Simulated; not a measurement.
# Elastic response of fluorite-type NbH2, an end member of the NbH2–ScH2 series (96 atoms): runs compared

Aim: relax fluorite-type NbH2, an end member of the NbH2–ScH2 series (96 atoms), then change its volume and shape to read moduli from the stress.

Computed with an electronic-structure code: Kohn-Sham DFT, PBE, PAW (set soft_2), plane waves.

## Step 1: The cell as built

The cell holds 96 atoms: 32 Nb and 64 H. Its edges and angles: a = 9.126 Å, b = 9.126 Å, c = 9.126 Å, α = 90.0°, β = 90.0°, γ = 90.0°. It derives from NbH2 (fluorite-type), repeated 2×2×2. Fluorite-type NbH2, 2 x 2 x 2 conventional cells, 0 of 32 Nb sites given to Sc at random (x = 0.000), lattice by Vegard's rule (a = 4.563 Å); every coordinate displaced by a Gaussian of 0.02 Å.

## Step 2: The reference run

The reference is a single point at the end of the relaxation.

Every strained cell starts from the geometry of this run, and its atoms are relaxed with the cell held.

Its input, with most atom lines left out:

```yaml
crystal:
  lattice:
    - [9.12373, 0.00053, 0.0002]
    - [0.00053, 9.12357, 0.00079]
    - [0.0002, 0.00079, 9.12363]
  atoms:
    - { symbol: Nb, position: [0.99975, 0.00025, 0.00013] }
    - { symbol: H, position: [0.12473, 0.12524, 0.12514] }
    - { symbol: H, position: [0.37476, 0.37523, 0.37516] }
    - { symbol: Nb, position: [0.99976, 0.25024, 0.25016] }
    - { symbol: H, position: [0.12476, 0.37523, 0.37514] }
    - { symbol: H, position: [0.37477, 0.12524, 0.12516] }
    - { symbol: Nb, position: [0.24976, 0.00024, 0.25015] }
    [... atom lines 8 to 96 left out ...]
kpoints:
  mp_grid: { grid: [2, 2, 2] }
hamiltonian:
  xc: pbe
scf:
  occupations: { method: fermi_dirac, width: 0.05 }
output:
  forces: true
  stress: true
  populations: intrinsic
  dos:
    method: { smearing: { sigma: 0.15 } }
    de: 0.1
    projected: { site_lists: { H: [H], Nb: [Nb] } }
  eigenvalues: true
  write_density: true
  write_potential: true
  volumetric_format: npy
  elf: true
```

- free energy per atom: -1528.2503 eV/atom
- r.m.s. force component: 0.00033 eV/Å
- pressure: -0.0002699 GPa

96 levels are partly filled, by over 2 % (on the run's k-points): at this level the cell shows no clear gap.

## Step 3: The runs

Each row is one run, on 8 threads of Arm Neoverse V1, shared host. The free energy is the program's total, comparable only between runs with the same functional, potentials and atoms.

```
                                 run  atoms    outcome  ionic steps, all passes  free energy (eV)     time  host memory (GiB)
           Single point at the start     96  converged                        -       -146711.654     24 s                8.1
              Cell and atoms relaxed     96  converged                        5       -146712.025  1.9 min                8.1
Single point at the relaxed geometry     96  converged                        -       -146712.025     48 s                8.0
                         Volume -3 %     96  converged                        2       -146711.626     55 s                7.9
                         Volume +3 %     96  converged                        2       -146711.664     62 s                8.3
                         Volume -6 %     96  converged                        2       -146710.336     61 s                7.6
                         Volume +6 %     96  converged                        2       -146710.649     68 s                8.5
                        Volume -10 %     96  converged                        2       -146706.983     59 s                7.3
            Stretched by 1 % along x     96  converged                        2       -146711.962     62 s                8.1
```

In some runs the program notes that the SCF threshold is loose for the stress.

## Step 4: Pressure against volume

Atoms are relaxed at each volume, in the scaled cell.

| volume change (%) | volume (Å³/atom) | energy change (meV/atom) | pressure (GPa) | largest move on relaxing (Å) | bonds |
| --- | --- | --- | --- | --- | --- |
| -10 | 7.120 | 52.52 | 23.26 | 0.00 | 256 |
| -6 | 7.436 | 17.59 | 12.51 | 0.00 | 256 |
| -3 | 7.674 | 4.15 | 5.78 | 0.00 | 256 |
| +0 | 7.911 | 0.00 | 0.00 | - | 256 |
| +3 | 8.148 | 3.76 | -4.96 | 0.00 | 256 |
| +6 | 8.386 | 14.33 | -9.22 | 0.00 | 256 |

## Step 5: Uniaxial strain and shear

Stress (GPa, compression positive) less that of the relaxed cell, atoms relaxed:

| strain | xx | yy | zz | xy | energy change (meV/atom) |
| --- | --- | --- | --- | --- | --- |
| stretched by 1 % along x | -2.672 | -1.271 | -1.271 | 0.000 | 0.65 |

## Step 6: What came out

The bulk modulus, from the slope of pressure against ln V over the three points nearest the relaxed volume, is 179 GPa; a quadratic over all points gives a pressure derivative of about 4.4.

**Limits.** Strains are finite and relaxations stop at the force tolerance of the input, which can leave moduli too stiff; they are those of a static cell at zero temperature. Volumes are changed with the cell's shape held, so in an anisotropic solid the modulus lies over the one under free hydrostatic load. The program notes that the SCF threshold of the relaxations is loose for the stress.

The DFT runs together took 9.3 min of wall time.

[Logs are printed without paths, hosts, clocks, repeated set-up lines and the standing remarks that a program may print on its own settings, such as how far it seeks lower states.]

[Hosts, paths, dates, database ids (printed as entryN), source tags and the programs' standing remarks are cut or masked in the printed files.]
